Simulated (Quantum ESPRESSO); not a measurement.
# ZnO (zincite): the gap against the share of exact exchange, part 2 of 3

Aim: the gap of ZnO (zincite) for a series of mixing parameters, and the slope.

Quantum ESPRESSO 7.5; DFT PBE, scalar-relativistic, plane waves, PseudoDojo norm-conserving pseudopotentials, table sr-pbe-0.4.1-standard (the session's first sound run).

So far, gap on the ground-state mesh (eV): step 2 (ground state) 0.872.

## Step 3: Hybrid run, α = 0.01

A share α of the semilocal exchange (in the screened form, of its short-range part) is replaced by exact exchange; cell, mesh and files are the same in all hybrid runs, which are listed by α.

This step: DFT HSE-type hybrid, scalar-relativistic, plane waves, PseudoDojo norm-conserving pseudopotentials, table sr-pbe-0.4.1-standard (Quantum ESPRESSO 7.5).

scf.in reads:

```
&control
   calculation = 'scf'
   prefix = 'x'
   outdir = './tmp'
   pseudo_dir = './pseudo'
   tprnfor = .false.
   tstress = .false.
/
&system
   ibrav = 0
   nat = 4
   ntyp = 2
   ecutwfc = 84.0
   input_dft = 'hse'
   occupations = 'fixed'
   nbnd = 28
   nqx1 = 3
   nqx2 = 3
   nqx3 = 2
   ecutfock = 126
   exx_fraction = 0.01
/
&electrons
   conv_thr = 1.0d-08
   mixing_beta = 0.7
   electron_maxstep = 100
/
ATOMIC_SPECIES
 Zn     65.3800  Zn.upf
 O      15.9990  O.upf
CELL_PARAMETERS angstrom
     3.249308000    0.000000000    0.000000000
    -1.624654000    2.813983000    0.000000000
     0.000000000    0.000000000    5.205709000
ATOMIC_POSITIONS crystal
 Zn     0.333333000   0.666667000   0.500000000
 Zn     0.666667000   0.333333000   0.000000000
 O      0.666667000   0.333333000   0.379010000
 O      0.333333000   0.666667000   0.879010000
K_POINTS automatic
 6 6 4 0 0 0
```

Run with:

```sh
OMP_NUM_THREADS=1 mpirun -n 8 pw.x -nk 8 -in scf.in > scf.out
```

The log of the run:

```text
[banner, memory and clock lines left out]
Program PWSCF v.7.5

     IMPORTANT: XC functional enforced from input :
     Exchange-correlation= HSE
                           (   1   4  12   4   0   0   0)
     EXX-fraction              =        0.25
     Any further DFT definition will be discarded
     Please, verify this is what you really want

     EXX fraction changed:   0.01
     Message from routine setup :
     BEWARE: nonlinear core correction is not consistent with hybrid XC
     Message from routine setup:
     using ibrav=0 with symmetry is DISCOURAGED, use correct ibrav instead

     EXX: q-point mesh:     3    3    2
     EXX: setup a grid of 144 q-points centered on each k-point
     (set verbosity='high' to see the list)

     G-vector sticks info

     bravais-lattice index     =            0
     lattice parameter (alat)  =       6.1403  a.u.
     unit-cell volume          =     321.2098 (a.u.)^3
     number of atoms/cell      =            4
     number of atomic types    =            2
     number of electrons       =        52.00
     number of Kohn-Sham states=           28
     kinetic-energy cutoff     =      84.0000  Ry
     charge density cutoff     =     336.0000  Ry
     cutoff for Fock operator  =     126.0000  Ry
     scf convergence threshold =      1.0E-08
     mixing beta               =       0.7000
     number of iterations used =            8  plain     mixing
     Exchange-correlation= HSE
                           (   1   4  12   4   0   0   0)
     EXX-fraction              =        0.01

     celldm(1)=   6.140302  celldm(2)=   0.000000  celldm(3)=   0.000000
     celldm(4)=   0.000000  celldm(5)=   0.000000  celldm(6)=   0.000000

     crystal axes: (cart. coord. in units of alat)
               a(1) = (   1.000000   0.000000   0.000000 )
               a(2) = (  -0.500000   0.866025   0.000000 )
               a(3) = (   0.000000   0.000000   1.602098 )

     reciprocal axes: (cart. coord. in units 2 pi/alat)
               b(1) = (  1.000000  0.577350 -0.000000 )
               b(2) = (  0.000000  1.154701  0.000000 )
               b(3) = (  0.000000 -0.000000  0.624182 )

     PseudoPot. # 1 for Zn read from file:
     ./pseudo/Zn.upf
     Pseudo is Norm-conserving + core correction, Zval = 20.0
     Using radial grid of 1326 points,  6 beta functions with:
                l(1) =   0
                l(2) =   0
                l(3) =   1
                l(4) =   1
                l(5) =   2
                l(6) =   2

     PseudoPot. # 2 for O  read from file:
     ./pseudo/O.upf
     Pseudo is Norm-conserving + core correction, Zval =  6.0
     Using radial grid of  936 points,  5 beta functions with:
                l(1) =   0
                l(2) =   0
                l(3) =   1
                l(4) =   1
                l(5) =   2

     atomic species   valence    mass     pseudopotential
     Zn               20.00    65.38000     Zn( 1.00)
     O                 6.00    15.99900     O ( 1.00)

     12 Sym. Ops. (no inversion) found ( 6 have fractional translation)

   Cartesian axes

     site n.     atom                  positions (alat units)
         1        Zn     tau(   1) = (  -0.0000005   0.5773505   0.8010489  )
         2        Zn     tau(   2) = (   0.5000005   0.2886748   0.0000000  )
         3        O      tau(   3) = (   0.5000005   0.2886748   0.6072111  )
         4        O      tau(   4) = (  -0.0000005   0.5773505   1.4082599  )

     number of k points=    21
                       cart. coord. in units 2pi/alat
        k(    1) = (   0.0000000   0.0000000   0.0000000), wk =   0.0138889
        k(    2) = (   0.0000000   0.0000000   0.1560454), wk =   0.0277778
        k(    3) = (   0.0000000   0.0000000  -0.3120908), wk =   0.0138889
        k(    4) = (   0.0000000   0.1924501   0.0000000), wk =   0.0833333
        k(    5) = (   0.0000000   0.1924501   0.1560454), wk =   0.1666667
        k(    6) = (   0.0000000   0.1924501  -0.3120908), wk =   0.0833333
        k(    7) = (   0.0000000   0.3849002   0.0000000), wk =   0.0833333
        k(    8) = (   0.0000000   0.3849002   0.1560454), wk =   0.1666667
        k(    9) = (   0.0000000   0.3849002  -0.3120908), wk =   0.0833333
        k(   10) = (   0.0000000  -0.5773503   0.0000000), wk =   0.0416667
        k(   11) = (   0.0000000  -0.5773503   0.1560454), wk =   0.0833333
        k(   12) = (   0.0000000  -0.5773503  -0.3120908), wk =   0.0416667
        k(   13) = (   0.1666667   0.2886752   0.0000000), wk =   0.0833333
        k(   14) = (   0.1666667   0.2886752   0.1560454), wk =   0.1666667
        k(   15) = (   0.1666667   0.2886752  -0.3120908), wk =   0.0833333
        k(   16) = (   0.1666667   0.4811253   0.0000000), wk =   0.1666667
        k(   17) = (   0.1666667   0.4811253   0.1560454), wk =   0.3333333
        k(   18) = (   0.1666667   0.4811253  -0.3120908), wk =   0.1666667
        k(   19) = (   0.3333333   0.5773503   0.0000000), wk =   0.0277778
        k(   20) = (   0.3333333   0.5773503   0.1560454), wk =   0.0555556
        k(   21) = (   0.3333333   0.5773503  -0.3120908), wk =   0.0277778

     Dense  grid:    33327 G-vectors     FFT dimensions: (  36,  36,  60)

     EXX: ACE will be initialized later

     Initial potential from superposition of free atoms

     starting charge      51.9997, renormalised to      52.0000
     Starting wfcs are   28 randomized atomic wfcs

     per-process dynamical memory:    30.3 Mb

     Self-consistent Calculation

     iteration #  1     ecut=    84.00 Ry     beta= 0.70
     Davidson diagonalization with overlap
     ethr =  1.00E-02,  avg # of iterations =  3.0

     total energy              =    -901.96719950 Ry
     estimated scf accuracy    <       0.89597318 Ry

     iteration #  2     ecut=    84.00 Ry     beta= 0.70
     Davidson diagonalization with overlap
     ethr =  1.72E-03,  avg # of iterations =  3.4

     total energy              =    -902.16990236 Ry
     estimated scf accuracy    <       1.35074430 Ry

     iteration #  3     ecut=    84.00 Ry     beta= 0.70
     Davidson diagonalization with overlap
     ethr =  1.72E-03,  avg # of iterations =  2.0

     total energy              =    -902.41415166 Ry
     estimated scf accuracy    <       0.00495664 Ry

     iteration #  4     ecut=    84.00 Ry     beta= 0.70
     Davidson diagonalization with overlap
     ethr =  9.53E-06,  avg # of iterations =  4.6

     total energy              =    -902.41715869 Ry
     estimated scf accuracy    <       0.00598689 Ry

     iteration #  5     ecut=    84.00 Ry     beta= 0.70
     Davidson diagonalization with overlap
[...]
8.3899   8.5794  15.5809  17.4129

          k = 0.1667 0.4811 0.1560 (  4190 PWs)   bands (ev):

[...]
k = 0.1667 0.4811-0.3121 (  4180 PWs)   bands (ev):

[...]
k = 0.3333 0.5774 0.0000 (  4221 PWs)   bands (ev):

[...]
k = 0.3333 0.5774 0.1560 (  4188 PWs)   bands (ev):

[...]
k = 0.3333 0.5774-0.3121 (  4194 PWs)   bands (ev):

[...]
highest occupied, lowest unoccupied level (ev):     9.6870   10.5578

!    total energy              =    -902.41750326 Ry
     estimated scf accuracy    <          3.8E-11 Ry

     convergence has been achieved in  10 iterations

     Using ACE for calculation of exact exchange

     EXX grid:     7583 G-vectors     FFT dimensions: (  24,  24,  36)
     ACE projected onto    28 (nbndproj) and applied to    28 (nbnd) bands

     EXX: now go back to refine exchange calculation

     per-process dynamical memory:  1359.8 Mb

     Self-consistent Calculation

     iteration #  1     ecut=    84.00 Ry     beta= 0.70
     Davidson diagonalization with overlap
     ethr =  8.19E-11,  avg # of iterations =  6.9

     total energy              =    -902.25671011 Ry
     estimated scf accuracy    <       0.00000806 Ry

     iteration #  2     ecut=    84.00 Ry     beta= 0.70
     Davidson diagonalization with overlap
     ethr =  1.55E-08,  avg # of iterations =  2.0

     total energy              =    -902.25671044 Ry
     estimated scf accuracy    <       0.00000095 Ry

     iteration #  3     ecut=    84.00 Ry     beta= 0.70
     Davidson diagonalization with overlap
     ethr =  1.83E-09,  avg # of iterations =  2.0

     total energy              =    -902.25671061 Ry
     estimated scf accuracy    <       0.00000052 Ry

     iteration #  4     ecut=    84.00 Ry     beta= 0.70
     Davidson diagonalization with overlap
     ethr =  9.95E-10,  avg # of iterations =  2.0

     total energy              =    -902.25671071 Ry
     estimated scf accuracy    <       0.00000001 Ry

     iteration #  5     ecut=    84.00 Ry     beta= 0.70
     Davidson diagonalization with overlap
     ethr =  2.55E-11,  avg # of iterations =  2.0

     End of self-consistent calculation

          k = 0.0000 0.0000 0.0000 (  4127 PWs)   bands (ev):

[...]
k = 0.0000 0.0000 0.1560 (  4151 PWs)   bands (ev):

[...]
k = 0.0000 0.0000-0.3121 (  4144 PWs)   bands (ev):

[...]
k = 0.0000 0.1925 0.0000 (  4145 PWs)   bands (ev):

[...]
k = 0.0000 0.1925 0.1560 (  4162 PWs)   bands (ev):

[...]
k = 0.0000 0.1925-0.3121 (  4160 PWs)   bands (ev):

[...]
k = 0.0000 0.3849-0.3121 (  4168 PWs)   bands (ev):

[...]
k = 0.0000-0.5774 0.0000 (  4168 PWs)   bands (ev):

[...]
k = 0.0000-0.5774 0.1560 (  4184 PWs)   bands (ev):

[...]
k = 0.0000-0.5774-0.3121 (  4184 PWs)   bands (ev):

[...]
k = 0.1667 0.2887-0.3121 (  4170 PWs)   bands (ev):

[...]
k = 0.1667 0.4811-0.3121 (  4180 PWs)   bands (ev):

[...]
k = 0.3333 0.5774-0.3121 (  4194 PWs)   bands (ev):

[...]
highest occupied, lowest unoccupied level (ev):     9.6389   10.5745

!    total energy              =    -902.25671072 Ry
     estimated scf accuracy    <          5.3E-10 Ry

     convergence has been achieved in   5 iterations

     Using ACE for calculation of exact exchange
     ACE projected onto    28 (nbndproj) and applied to    28 (nbnd) bands

     total energy              =    -902.25671088 Ry
     Harris-Foulkes estimate   =    -902.25671088 Ry
     est. exchange err (dexx)  =       0.00000016 Ry
     - averaged Fock potential =       1.56409171 Ry
     + Fock energy (ACE)       =      -0.78209856 Ry

     EXX: now go back to refine exchange calculation

     per-process dynamical memory:  1355.6 Mb

     Self-consistent Calculation

     iteration #  1     ecut=    84.00 Ry     beta= 0.70
     Davidson diagonalization with overlap
     ethr =  2.55E-11,  avg # of iterations =  2.0

     End of self-consistent calculation

[...]
k = 0.0000 0.0000-0.3121 (  4144 PWs)   bands (ev):

[...]
k = 0.0000 0.1925-0.3121 (  4160 PWs)   bands (ev):

[...]
k = 0.0000 0.3849 0.0000 (  4186 PWs)   bands (ev):

[...]
k = 0.0000 0.3849 0.1560 (  4178 PWs)   bands (ev):

[...]
k = 0.0000 0.3849-0.3121 (  4168 PWs)   bands (ev):

[...]
k = 0.0000-0.5774 0.0000 (  4168 PWs)   bands (ev):

[...]
k = 0.0000-0.5774 0.1560 (  4184 PWs)   bands (ev):

[...]
k = 0.0000-0.5774-0.3121 (  4184 PWs)   bands (ev):

[...]
k = 0.1667 0.2887 0.0000 (  4161 PWs)   bands (ev):

[...]
k = 0.1667 0.2887 0.1560 (  4172 PWs)   bands (ev):

  -114.0197-114.0196 -68.1575 -68.1562 -68.1555 -68.1552 -68.1548 -68.1545
[...]
8.8121   8.9689  13.9196  16.3290

          k = 0.1667 0.2887-0.3121 (  4170 PWs)   bands (ev):

  -114.0197-114.0196 -68.1569 -68.1569 -68.1552 -68.1552 -68.1547 -68.1546
[...]
8.4472   8.4473  14.9450  14.9450

          k = 0.1667 0.4811 0.0000 (  4201 PWs)   bands (ev):

  -114.0197-114.0196 -68.1571 -68.1563 -68.1561 -68.1559 -68.1554 -68.1547
[...]
8.3382   8.5274  15.6103  17.4376

          k = 0.1667 0.4811 0.1560 (  4190 PWs)   bands (ev):

  -114.0196-114.0196 -68.1573 -68.1567 -68.1559 -68.1556 -68.1552 -68.1548
[...]
8.2256   8.5732  15.6128  16.9113

          k = 0.1667 0.4811-0.3121 (  4180 PWs)   bands (ev):

  -114.0196-114.0196 -68.1572 -68.1572 -68.1556 -68.1555 -68.1550 -68.1550
    -7.6004  -7.6003   3.6633   3.6633   4.2532   4.2533   4.4561   4.4561
     5.1667   5.1667   5.3666   5.3666   6.0963   6.0963   7.6279   7.6279
     8.3832   8.3833  16.0512  16.0513

          k = 0.3333 0.5774 0.0000 (  4221 PWs)   bands (ev):

  -114.0196-114.0196 -68.1566 -68.1566 -68.1562 -68.1559 -68.1559 -68.1553
    -7.5552  -7.5551   3.8586   4.2519   4.2519   4.6536   4.8803   4.8804
     4.9682   5.0995   5.1643   5.1643   5.8582   6.0956   6.0957   7.7275
     7.7276   7.9414  17.4654  17.4655

          k = 0.3333 0.5774 0.1560 (  4188 PWs)   bands (ev):

  -114.0196-114.0195 -68.1569 -68.1569 -68.1560 -68.1555 -68.1555 -68.1554
    -7.5495  -7.5494   3.9244   4.0682   4.0682   4.4302   4.7133   4.7133
     4.9999   5.0838   5.4114   5.4114   6.0008   6.0009   6.2296   7.6482
     8.0861   8.0861  17.5659  17.5660

          k = 0.3333 0.5774-0.3121 (  4194 PWs)   bands (ev):

  -114.0196-114.0195 -68.1572 -68.1571 -68.1557 -68.1557 -68.1552 -68.1552
    -7.5439  -7.5438   3.8944   3.8944   4.1220   4.1221   4.6570   4.6570
     5.0447   5.0447   5.5642   5.5642   5.9094   5.9095   6.9606   6.9606
     8.4244   8.4244  17.8135  17.8137

     highest occupied, lowest unoccupied level (ev):     9.6387   10.5746

!    total energy              =    -902.25671088 Ry
     estimated scf accuracy    <          3.4E-09 Ry

     convergence has been achieved in   1 iterations

     Using ACE for calculation of exact exchange
     ACE projected onto    28 (nbndproj) and applied to    28 (nbnd) bands

!!   total energy              =    -902.25671088 Ry
     Harris-Foulkes estimate   =    -902.25671088 Ry
     est. exchange err (dexx)  =          2.7E-11 Ry
     - averaged Fock potential =       1.56419892 Ry
     + Fock energy (ACE)       =      -0.78210036 Ry

     EXX self-consistency reached

     XML data file, charge density, pseudopotentials, collected wavefunctions
```

Elapsed: 76 s, on 8 MPI ranks of Intel Xeon at 2.60GHz (Ice Lake), shared host; peak memory 1.4 GiB; 10 min of CPU time.

This step gave:

- free energy: -12275.8279 eV
- energy per atom: -3068.9570 eV
- gap on the mesh of this run: 0.9359 eV

At α = 0.01 the gap is 0.936 eV.

## Step 4: Hybrid run, α = 0.05

The geometry of step 3 again, with the exact exchange changed.

scf.in: that of step 3 with these lines changed.

```diff
@@ -20,3 +20,3 @@
    ecutfock = 126
-   exx_fraction = 0.01
+   exx_fraction = 0.05
 /
```

The log of the run:

```text
[banner, memory and clock lines left out]
Program PWSCF v.7.5

     IMPORTANT: XC functional enforced from input :
     Exchange-correlation= HSE
                           (   1   4  12   4   0   0   0)
     EXX-fraction              =        0.25
     Any further DFT definition will be discarded
     Please, verify this is what you really want

     EXX fraction changed:   0.05
     Message from routine setup :
     BEWARE: nonlinear core correction is not consistent with hybrid XC
[...]
estimated scf accuracy    <          6.9E-11 Ry

     convergence has been achieved in   3 iterations

     Using ACE for calculation of exact exchange
     ACE projected onto    28 (nbndproj) and applied to    28 (nbnd) bands

!!   total energy              =    -901.61422969 Ry
     Harris-Foulkes estimate   =    -901.61422969 Ry
     est. exchange err (dexx)  =          3.1E-11 Ry
     - averaged Fock potential =       7.82518511 Ry
     + Fock energy (ACE)       =      -3.91259376 Ry

     EXX self-consistency reached

     XML data file, charge density, pseudopotentials, collected wavefunctions
```

The job ended after 97 s (8 MPI ranks; peak memory 1.4 GiB; 13 min of CPU time).

At α = 0.05 the gap is 1.199 eV, +263 meV from α = 0.01.

## Step 5: Hybrid run, α = 0.1

Against step 4, at the same geometry, the exact exchange changes.

scf.in: that of step 4 with these lines changed.

```diff
@@ -20,3 +20,3 @@
    ecutfock = 126
-   exx_fraction = 0.05
+   exx_fraction = 0.1
 /
```

The log of the run:

```text
[banner, memory and clock lines left out]
Program PWSCF v.7.5

     IMPORTANT: XC functional enforced from input :
     Exchange-correlation= HSE
                           (   1   4  12   4   0   0   0)
     EXX-fraction              =        0.25
     Any further DFT definition will be discarded
     Please, verify this is what you really want

     EXX fraction changed:   0.10
     Message from routine setup :
     BEWARE: nonlinear core correction is not consistent with hybrid XC
[...]
estimated scf accuracy    <          2.3E-10 Ry

     convergence has been achieved in   3 iterations

     Using ACE for calculation of exact exchange
     ACE projected onto    28 (nbndproj) and applied to    28 (nbnd) bands

!!   total energy              =    -900.81265282 Ry
     Harris-Foulkes estimate   =    -900.81265282 Ry
     est. exchange err (dexx)  =          2.3E-09 Ry
     - averaged Fock potential =      15.66059885 Ry
     + Fock energy (ACE)       =      -7.83031746 Ry

     EXX self-consistency reached

     XML data file, charge density, pseudopotentials, collected wavefunctions
```

It took 93 s on 8 MPI ranks; peak memory 1.4 GiB.

At α = 0.1 the gap is 1.532 eV, +334 meV from α = 0.05.

## Step 6: Hybrid run, α = 0.15

The geometry of step 5 again, with the exact exchange changed.

scf.in: that of step 5 with these lines changed.

```diff
@@ -20,3 +20,3 @@
    ecutfock = 126
-   exx_fraction = 0.1
+   exx_fraction = 0.15
 /
```

The log of the run:

```text
[banner, memory and clock lines left out]
Program PWSCF v.7.5

     IMPORTANT: XC functional enforced from input :
     Exchange-correlation= HSE
                           (   1   4  12   4   0   0   0)
     EXX-fraction              =        0.25
     Any further DFT definition will be discarded
     Please, verify this is what you really want

     EXX fraction changed:   0.15
     Message from routine setup :
     BEWARE: nonlinear core correction is not consistent with hybrid XC
[...]
estimated scf accuracy    <          3.1E-09 Ry

     convergence has been achieved in   1 iterations

     Using ACE for calculation of exact exchange
     ACE projected onto    28 (nbndproj) and applied to    28 (nbnd) bands

!!   total energy              =    -900.01273461 Ry
     Harris-Foulkes estimate   =    -900.01273461 Ry
     est. exchange err (dexx)  =          6.3E-10 Ry
     - averaged Fock potential =      23.50600861 Ry
     + Fock energy (ACE)       =     -11.75302519 Ry

     EXX self-consistency reached

     XML data file, charge density, pseudopotentials, collected wavefunctions
```

Wall time 1.9 min (8 MPI ranks); peak memory 1.4 GiB.

At α = 0.15 the gap is 1.872 eV, +339 meV from α = 0.1.

## Step 7: Hybrid run, α = 0.2

Against step 6, at the same geometry, the exact exchange changes.

scf.in: that of step 6 with these lines changed.

```diff
@@ -20,3 +20,3 @@
    ecutfock = 126
-   exx_fraction = 0.15
+   exx_fraction = 0.2
 /
```

The log of the run:

```text
[banner, memory and clock lines left out]
Program PWSCF v.7.5

     IMPORTANT: XC functional enforced from input :
     Exchange-correlation= HSE
                           (   1   4  12   4   0   0   0)
     EXX-fraction              =        0.25
     Any further DFT definition will be discarded
     Please, verify this is what you really want

     EXX fraction changed:   0.20
     Message from routine setup :
     BEWARE: nonlinear core correction is not consistent with hybrid XC
[...]
estimated scf accuracy    <          3.1E-09 Ry

     convergence has been achieved in   2 iterations

     Using ACE for calculation of exact exchange
     ACE projected onto    28 (nbndproj) and applied to    28 (nbnd) bands

!!   total energy              =    -899.21443982 Ry
     Harris-Foulkes estimate   =    -899.21443983 Ry
     est. exchange err (dexx)  =          3.2E-09 Ry
     - averaged Fock potential =      31.36087892 Ry
     + Fock energy (ACE)       =     -15.68046543 Ry

     EXX self-consistency reached

     XML data file, charge density, pseudopotentials, collected wavefunctions
```

It took 2 min on 8 MPI ranks; peak memory 1.4 GiB; 16 min of CPU time.

At α = 0.2 the gap is 2.216 eV, +344 meV from α = 0.15.

[end of part 2 of 3]

[Launcher and loader lines and one remark on files are left out of these logs.]

[Logs are printed without paths, hosts, clocks, repeated set-up lines and the standing remarks that a program may print on its own settings, such as how far it seeks lower states.]

[Hosts, paths, dates, database ids (printed as entryN), source tags and the programs' standing remarks are cut or masked in the printed files.]
